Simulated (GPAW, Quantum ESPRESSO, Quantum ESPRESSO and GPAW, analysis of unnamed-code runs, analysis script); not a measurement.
# Te_N in AlN (P6_3mc): one cell, two programs (Quantum ESPRESSO and GPAW)

Aim: the levels of Te_N in AlN (P6_3mc) from two independent programs, on the same model: a cell of 72 host atoms with 1 N taken out and 1 Te put in. One script applies the same correction to both.

Main program and level: Quantum ESPRESSO and GPAW; two programs on one cell.

### 1. Starting point

The cell holds 72 atoms: 36 Al, 35 N and 1 Te. Cell: a = 9.345 Å, b = 9.345 Å, c = 9.978 Å, α = 90.0°, β = 90.0°, γ = 120.0°. It derives from AlN (space group P6_3mc). Nearest the centre at fractional (0.556, 0.444, 0.440): Te35 at 0.00 Å, Al58 at 1.89 Å, Al26 at 1.89 Å, Al34 at 1.89 Å, Al33 at 1.90 Å, N60 at 3.08 Å, N64 at 3.08 Å, N28 at 3.08 Å.

As a file:

```
CELL_PARAMETERS angstrom
9.34497 0.00000 0.00000
-4.67248 8.09298 0.00000
0.00000 0.00000 9.97783
ATOMIC_POSITIONS crystal
Al 0.22222 0.11111 0.24956
Al 0.11111 0.22222 0.49956
N 0.22222 0.11111 0.44044
N 0.11111 0.22222 0.19044
Al 0.22222 0.11111 0.74956
Al 0.11111 0.22222 0.99956
N 0.22222 0.11111 0.94044
N 0.11111 0.22222 0.69044
Al 0.22222 0.44444 0.24956
Al 0.11111 0.55556 0.49956
N 0.22222 0.44444 0.44044
N 0.11111 0.55556 0.19044
Al 0.22222 0.44444 0.74956
Al 0.11111 0.55556 0.99956
N 0.22222 0.44444 0.94044
N 0.11111 0.55556 0.69044
Al 0.22222 0.77778 0.24956
Al 0.11111 0.88889 0.49956
N 0.22222 0.77778 0.44044
N 0.11111 0.88889 0.19044
Al 0.22222 0.77778 0.74956
Al 0.11111 0.88889 0.99956
N 0.22222 0.77778 0.94044
N 0.11111 0.88889 0.69044
Al 0.55556 0.11111 0.24956
Al 0.44444 0.22222 0.49956
N 0.55556 0.11111 0.44044
N 0.44444 0.22222 0.19044
Al 0.55556 0.11111 0.74956
Al 0.44444 0.22222 0.99956
N 0.55556 0.11111 0.94044
N 0.44444 0.22222 0.69044
Al 0.55556 0.44444 0.24956
Al 0.44444 0.55556 0.49956
Te 0.55556 0.44444 0.44044
N 0.44444 0.55556 0.19044
Al 0.55556 0.44444 0.74956
Al 0.44444 0.55556 0.99956
N 0.55556 0.44444 0.94044
N 0.44444 0.55556 0.69044
Al 0.55556 0.77778 0.24956
Al 0.44444 0.88889 0.49956
N 0.55556 0.77778 0.44044
N 0.44444 0.88889 0.19044
Al 0.55556 0.77778 0.74956
Al 0.44444 0.88889 0.99956
N 0.55556 0.77778 0.94044
N 0.44444 0.88889 0.69044
Al 0.88889 0.11111 0.24956
Al 0.77778 0.22222 0.49956
N 0.88889 0.11111 0.44044
N 0.77778 0.22222 0.19044
Al 0.88889 0.11111 0.74956
Al 0.77778 0.22222 0.99956
N 0.88889 0.11111 0.94044
N 0.77778 0.22222 0.69044
Al 0.88889 0.44444 0.24956
Al 0.77778 0.55556 0.49956
N 0.88889 0.44444 0.44044
N 0.77778 0.55556 0.19044
Al 0.88889 0.44444 0.74956
Al 0.77778 0.55556 0.99956
N 0.88889 0.44444 0.94044
N 0.77778 0.55556 0.69044
Al 0.88889 0.77778 0.24956
Al 0.77778 0.88889 0.49956
N 0.88889 0.77778 0.44044
N 0.77778 0.88889 0.19044
Al 0.88889 0.77778 0.74956
Al 0.77778 0.88889 0.99956
N 0.88889 0.77778 0.94044
N 0.77778 0.88889 0.69044
```

Screening for the image-charge correction: ε∞ = (4.51, 4.51, 4.73) along x, y and z, ε0 = (8.19, 8.19, 9.69) along x, y and z, from a response run on this crystal (DFPT, PBEsol, ph.x of Quantum ESPRESSO) at that run's own cell.

The cell's shortest repeat is 9.3 Å.

### 2. Quantum ESPRESSO: the charge states

Each charge needs its own total energy at its own relaxed structure. The first state starts from small random displacements of the atoms near the defect, and the others from the structure of a charge already relaxed. A uniform background keeps charged cells neutral.

Method: Quantum ESPRESSO plane-wave DFT, PBEsol, GBRV 1.5 PBEsol potentials. One state in full; the table below says how the others differ.

pw.in

```
&CONTROL
  calculation = 'relax'
  prefix = 'pwscf'
  outdir = './tmp'
  pseudo_dir = './pseudo'
  tprnfor = .true.
  disk_io = 'low'
  nstep = 70
  forc_conv_thr = 0.00097
  etot_conv_thr = 0.0001
/
&SYSTEM
  ibrav = 0
  nat = 72
  ntyp = 3
  ecutwfc = 40
  ecutrho = 324
  nbnd = 148
  occupations = 'fixed'
  tot_charge = 1
  nosym = .true.
/
&ELECTRONS
  conv_thr = 7d-08
  electron_maxstep = 100
  mixing_beta = 0.5
/
&IONS
  ion_dynamics = 'bfgs'
/
ATOMIC_SPECIES
Al    26.9815 al_pbesol_v1.uspp.F.UPF
N     14.0070 n_pbesol_v1.2.uspp.F.UPF
Te   127.6000 te_pbesol_v1.uspp.F.UPF
CELL_PARAMETERS angstrom
   9.3449669907   -0.0000000009    0.0000000000
  -4.6724836458    8.0929788935    0.0000000000
   0.0000000000    0.0000000000    9.9778323650
ATOMIC_POSITIONS crystal
Al     0.2222222234    0.1111111100    0.2495607639
Al     0.1111111100    0.2222222234    0.4995607639
N      0.2262237271    0.1168619725    0.4389421207
[... 22 atom lines left out ...]
Al     0.4461896362    0.2189859815    0.5024415047
N      0.5568472521    0.1163670039    0.4427568867
N      0.4438009744    0.2269031224    0.1887402694
[... 3 atom lines left out ...]
N      0.4442887789    0.2184280299    0.6868364053
Al     0.5582449808    0.4501321750    0.2476094088
Al     0.4451454480    0.5525642194    0.5034326880
Te     0.5603780486    0.4496347729    0.4386966211
[... 22 atom lines left out ...]
Al     0.7788942659    0.5535687925    0.4952468736
N      0.8880756143    0.4493230081    0.4408561301
N      0.7751935229    0.5494419571    0.1910106173
[... 3 atom lines left out ...]
N      0.7804192924    0.5525301342    0.6884513438
[... 7 atom lines left out ...]
N      0.7777777767    0.8888888900    0.6904392361
K_POINTS crystal
1
0.25 0.25 0.25 1.0
```

pp_potential.in

```
&INPUTPP
  prefix = 'pwscf'
  outdir = './tmp'
  filplot = 'potential.dat'
  plot_num = 11
/
&PLOT
  nfile = 1
  filepp(1) = 'potential.dat'
  iflag = 3
  output_format = 6
  fileout = 'potential.cube'
/
```

The run is started by

```console
$ OMP_NUM_THREADS=1 mpirun -n 8 pw.x -in pw.in > pw.out
$ OMP_NUM_THREADS=1 mpirun -n 8 pp.x -in pp_potential.in > pp_potential.out
```

What it wrote:

```text
[shortened: banners, details of potentials and solvers, and blank lines are left out]
     bravais-lattice index     =            0
     lattice parameter (alat)  =      17.6594  a.u.
     unit-cell volume          =    5092.3587 (a.u.)^3
     number of atoms/cell      =           72
     number of atomic types    =            3
     number of electrons       =       288.00
     number of Kohn-Sham states=          148
     kinetic-energy cutoff     =      40.0000  Ry
     charge density cutoff     =     324.0000  Ry
     scf convergence threshold =      7.0E-08
     mixing beta               =       0.5000
     number of iterations used =            8  plain     mixing
     energy convergence thresh.=      1.0E-04
     force convergence thresh. =      9.7E-04
     Exchange-correlation= SLA  PW   PSX  PSC
                           (   1   4  10   8   0   0   0)
     nstep                     =           70
     crystal axes: (cart. coord. in units of alat)
               a(1) = (   1.000000  -0.000000   0.000000 )
[...]
total energy              =    -977.56194814 Ry
     estimated scf accuracy    <          1.2E-09 Ry
     iteration #  6     ecut=    40.00 Ry     beta= 0.50
[...]
k = 0.2500 0.4330 0.2341 ( 21770 PWs)   bands (ev):
    -7.7115  -7.4247  -7.3512  -7.2087  -6.9416  -6.9070  -6.5626  -6.5138
[...]
highest occupied, lowest unoccupied level (ev):     7.7542   11.8696
!    total energy              =    -977.56194814 Ry
     estimated scf accuracy    <          1.2E-10 Ry
[...]
convergence has been achieved in   6 iterations
     Forces acting on atoms (cartesian axes, Ry/au):
     atom    1 type  1   force =    -0.00010313   -0.00013796   -0.00006892
[...]
Total force =     0.001701     Total SCF correction =     0.000021
[...]
bfgs converged in  18 scf cycles and  17 bfgs steps
[...]
End of BFGS Geometry Optimization
     Final energy             =    -977.5619481368 Ry
[...]
ATOMIC_POSITIONS (crystal)
Al               0.2242706202        0.1117536659        0.2486352165
[...]
JOB DONE.
```

The job ended after 7.7 min (8 MPI ranks of Arm Neoverse V1, shared host; peak memory 2.2 GiB).

The runs, on 8 MPI ranks of Arm Neoverse V1, shared host:

```csv
charge,moment held (μB),k-points,occupations,outcome,force calls,largest force component (eV/Å),time
+1,no spin,"one point at (¼, ¼, ¼)",fixed,converged,18,0.010,7.7 min
0,1,"one point at (¼, ¼, ¼)",fixed,converged,23,0.021,22 min
```

### 3. GPAW: the charge states

Each charge needs its own total energy at its own relaxed structure. GPAW starts from the structures that Quantum ESPRESSO relaxed in the same cell. A uniform background keeps charged cells neutral.

Method: GPAW plane-wave PAW DFT, PBEsol. One state in full; the table below says how the others differ.

run.py

```python
import numpy as np
from ase.io import read, write
from ase.parallel import parprint, world
from gpaw import GPAW, PW
from gpaw import setup_paths
from ase.optimize import BFGS

setup_paths.insert(0, '.')
atoms = read('POSCAR')
calc = GPAW(mode=PW(550),
            xc='PBEsol',
            kpts=[[0.25, 0.25, 0.25]],
            charge=1,
            occupations={'name': 'fermi-dirac', 'width': 0.001},
            nbands=152,
            convergence={'density': 1e-05, 'forces': 0.001},
            maxiter=150,
            symmetry='off',
            txt='gpaw.txt')
atoms.calc = calc
opt = BFGS(atoms, trajectory='relax.traj', logfile='-')
done = opt.run(fmax=0.025, steps=80)
parprint('Converged:', done)
energy = atoms.get_potential_energy()
forces = atoms.get_forces()
parprint(f'Energy: {energy:.6f} eV, largest force {np.linalg.norm(forces, axis=1).max():.4f} eV/A')
calc.write('gs.gpw')
write('final.xyz', atoms)
for s in range(calc.get_number_of_spins()):
    parprint('Levels (eV), spin', s, calc.get_eigenvalues(kpt=0, spin=s)[-16:].round(3))
field = calc.get_electrostatic_potential()
if world.rank == 0:
    np.save('potential.npy', field)
field = calc.get_pseudo_density()
if world.rank == 0:
    np.save('density.npy', field)
```

POSCAR

```
Al N  Al N  Al N  Al N  Al N  Al N  Al N  Al N  Al Te N  Al N  Al N  Al N  Al N  Al N  Al N  Al N  Al N  Al N 
 1.0000000000000000
     9.3449669903622752   -0.0000000007526565    0.0000000000000000
    -4.6724836453524281    8.0929788937138198    0.0000000000000000
    -0.0000000000000000   -0.0000000000000000    9.9778323648025804
 Al  N   Al  N   Al  N   Al  N   Al  N   Al  N   Al  N   Al  N   Al  Te  N   Al  N   Al  N   Al  N   Al  N   Al  N   Al  N   Al  N   Al  N   Al  N  
   2   2   2   2   2   2   2   2   2   2   2   2   2   2   2   2   2   1   1   2   2   2   2   2   2   2   2   2   2   2   2   2   2   2   2   2   2
Direct
  0.2242706202474957  0.1117536659006274  0.2486352165405956
  0.1109730807522950  0.2223672527740120  0.4996783900379650
  0.2170533068525742  0.1060994291263970  0.4405733408763653
[... 7 atom lines left out ...]
  0.2170617104519406  0.4453661555172527  0.4407684484752592
[... 14 atom lines left out ...]
  0.4210675313655426  0.1757060655726639  0.5195612648411361
  0.5550116761688902  0.1058689520018054  0.4408104786817950
[... 5 atom lines left out ...]
  0.5559772035289868  0.4446444822269556  0.1744603510702234
  0.4214519949401027  0.5791868958426615  0.5195260725909374
  0.5559558460528452  0.4448381553825428  0.4225766846877241
[... 1 atom line left out ...]
  0.5558563719598727  0.4446978380281011  0.7510819112692414
[... 5 atom lines left out ...]
  0.5552294858708703  0.7835833967940070  0.4407567793071423
[... 14 atom lines left out ...]
  0.8249786457239415  0.5795923488558408  0.5196139043378138
  0.8947849392525540  0.4456167345706669  0.4407678224521713
[... 7 atom lines left out ...]
  0.8945712993801707  0.7836066470682566  0.4405773486866136
[... 4 atom lines left out ...]
  0.7785069990608723  0.8894649001478854  0.6901035593820736
```

The run is started by

```console
$ gpaw-setup -f PBEsol Al N Te
$ OMP_NUM_THREADS=1 mpirun -n 8 gpaw python run.py > stdout
```

What it wrote:

```text
[shortened: banners, details of potentials and solvers, and blank lines are left out]
Input parameters:
  mode=PW(ecut=550.0),
  charge=1,
  convergence={'density': 1e-05, 'forces': 0.001},
  kpts=KPoints(kpts=array([[0.25, 0.25, 0.25]])),
  maxiter=150,
  nbands=152,
  occupations=Occupations(name='fermi-dirac', width=0.001),
  symmetry=Symmetry(point_group=False, time_reversal=False),
  xc=XC(name='PBEsol')
              AAl     AAleN   AAl
Atoms  # Å, Bohr magnetons
|    | symbol |         x |        y |         z |    initial magnetic moments |
|  0 |     Al |  1.573634 | 0.904420 |  2.480841 | ( 0.0000,  0.0000,  0.0000) |
[...]
Unit cell  # Å
| periodic |         x |         y |        z |  lengths |     angles |
|      yes |  9.344967 | -0.000000 | 0.000000 | 9.344967 |  90.000000 |
|      yes | -4.672484 |  8.092979 | 0.000000 | 9.344967 |  90.000000 |
[...]
Fermi level: 8.476
[...]
| band index |      eig [eV] | occ [0-2] |
|          0 |        -8.674 |     2.000 |
[...]
Gap: 4.098 eV
[...]
Forces  # eV/Ang
|        x |        y |        z |
|  0.00275 |  0.00469 | -0.00201 |  # Al   0
[...]
SCF iterations
|iter     | |      energy | eigst |  dens |force |
[...]
Converged in 8 steps
[...]
Energy contributions relative to reference atoms: (reference = -473615.459886)
Energy contributions:
  Kinetic:         634.525180
  Coulomb:        -542.817834
  Zero:             -1.698024
  External:          0.000000
  Xc:             -638.305354
  Entropy:          -0.000000
[...]
Free energy:    -548.296031
  Extrapolated:   -548.296031
[...]
Fermi level: 8.476
[...]
| band index |      eig [eV] | occ [0-2] |
|          0 |        -8.674 |     2.000 |
[...]
Gap: 4.105 eV
[...]
Forces  # eV/Ang
|        x |        y |        z |
| -0.00442 | -0.00426 | -0.00266 |  # Al   0
[key lines of the parts left out:]
dipole moment: (5.837021, 2.525029, -15.436137)  # |e|*Ang
```

The runs, on 8 MPI ranks of Arm Neoverse V1, shared host:

```csv
charge,moment held (μB),k-points,occupations,outcome,force calls,largest force component (eV/Å)
+1,no spin,"one point at (¼, ¼, ¼)",0.001 eV wide,converged,3,0.013
0,1,"one point at (¼, ¼, ¼)",0.001 eV wide,converged,3,0.019
```

### 4. Corrections

A charged cell interacts with its periodic copies and the background. The energy of a point charge, screened by the host's static dielectric constant, removes the leading part. The potential at far atoms (Gaussian weight of 0.7 Å), less the host's and less the model's, gives a shift, which enters times the charge. Each program has its own host run, band edges and elemental references.

Quantum ESPRESSO, by state, in eV:

```csv
charge,moment (μB),"energy over the host, electrons at the valence top",point-charge term,shift at far sites,its spread,correction
+1,0,-81.536,0.261,0.110,0.121,0.371
0,1,-77.089,0.000,0.166,0.131,0.000
```

GPAW, by state, in eV:

```csv
charge,moment (μB),"energy over the host, electrons at the valence top",point-charge term,shift at far sites,its spread,correction
+1,0,9.498,0.261,0.103,0.124,0.364
0,1,13.933,0.000,0.161,0.134,0.000
```

### 5. Side by side

Gap and levels in eV, each from its own valence top; in brackets without the correction:

```csv
program,gap,(+1/0)
Quantum ESPRESSO,4.075,4.076 (4.447)
GPAW,4.046,4.071 (4.435)
```

Formation energies in eV, Fermi level at the valence top, the exchanged atoms taken from or given to their elements:

```csv
charge,Quantum ESPRESSO,GPAW,difference
+1,5.200,5.097,-0.103
0,9.276,9.168,-0.108
```

### 6. What came out

| Quantity | Value |
| --- | --- |
| difference in the gap | 0.029 eV |
| largest difference in a level | 0.005 eV |
| largest difference in a formation energy | 0.108 eV |

What this shows: The corrected levels differ by at most 0.005 eV, the gaps by 0.029 eV and the formation energies by 0.108 eV. Quantum ESPRESSO gives no stable level inside the gap between charges 0 and +1, with (+1/0) at 4.08 (just past the conduction bottom) eV from the valence top, in a gap of 4.08 eV (charges 0 to +1 were run). GPAW gives no stable level inside the gap between charges 0 and +1, with (+1/0) at 4.07 (just past the conduction bottom) eV from the valence top, in a gap of 4.05 eV (charges 0 to +1 were run). From the first structures the second relaxations gained at most 0.001 eV. The remarks that follow take the numbers of Quantum ESPRESSO. Of the steps between neighbouring charges, (+1/0) (4.08 eV) lies outside the gap. Where such a step puts a carrier into a host band, it costs more at these k-points than at the band edge (no band-filling term is applied), and its value means little; where the carrier stays bound, the too small gap or a large relaxation puts the step outside. (+1/0) lies within 0.15 eV of a band edge, inside the error of the method. At this k-point the host supercell misses the unit cell's energy on a dense mesh by 0.016 eV an atom, so the levels may move on a mesh. At charge +1, the highest that was run, a filled one-electron level stands about 0.6 eV above the valence top, so further levels may lie in the gap at charges that weren't run. The potential shift scatters over the far sites; times the charge that is up to 0.12 eV, a measure of how far the corrections hold. The foreign element is taken from its own standard phase; compounds that it forms with the host's elements would lower its chemical potential, for oxides and fluorides by several eV, and raise these energies as much. The elemental reference is the N2 molecule, taken at 0 K, with no correction of the binding and no zero-point energy. Core time for the states listed: 4 h with Quantum ESPRESSO, the first from displaced ideal sites and the others chained to it, on shared hosts. Agreement tests the programs, not the model: both share the functional, the cell, the sampling and the correction. What this leaves open: one k-point off the zone centre stands for the whole zone; PBEsol makes the gap too small and tends to spread out bound carriers; spin–orbit coupling, which can matter with heavy atoms, is left out.

[Logs are printed without paths, hosts, clocks, repeated set-up lines and the standing remarks that a program may print on its own settings, such as how far it seeks lower states.]

[Hosts, paths, dates, database ids (printed as entryN), source tags and the programs' standing remarks are cut or masked in the printed files.]

[Where a table of states has a column of steps, it counts the stored structures, which are thinned; the runs took as many ionic steps or more.]

[For some hosts the program warned that the k-mesh of the response run may be too coarse for force constants and the static dielectric constant; such warnings are not shown here.]

[This study's Quantum ESPRESSO runs used version 7.5.]
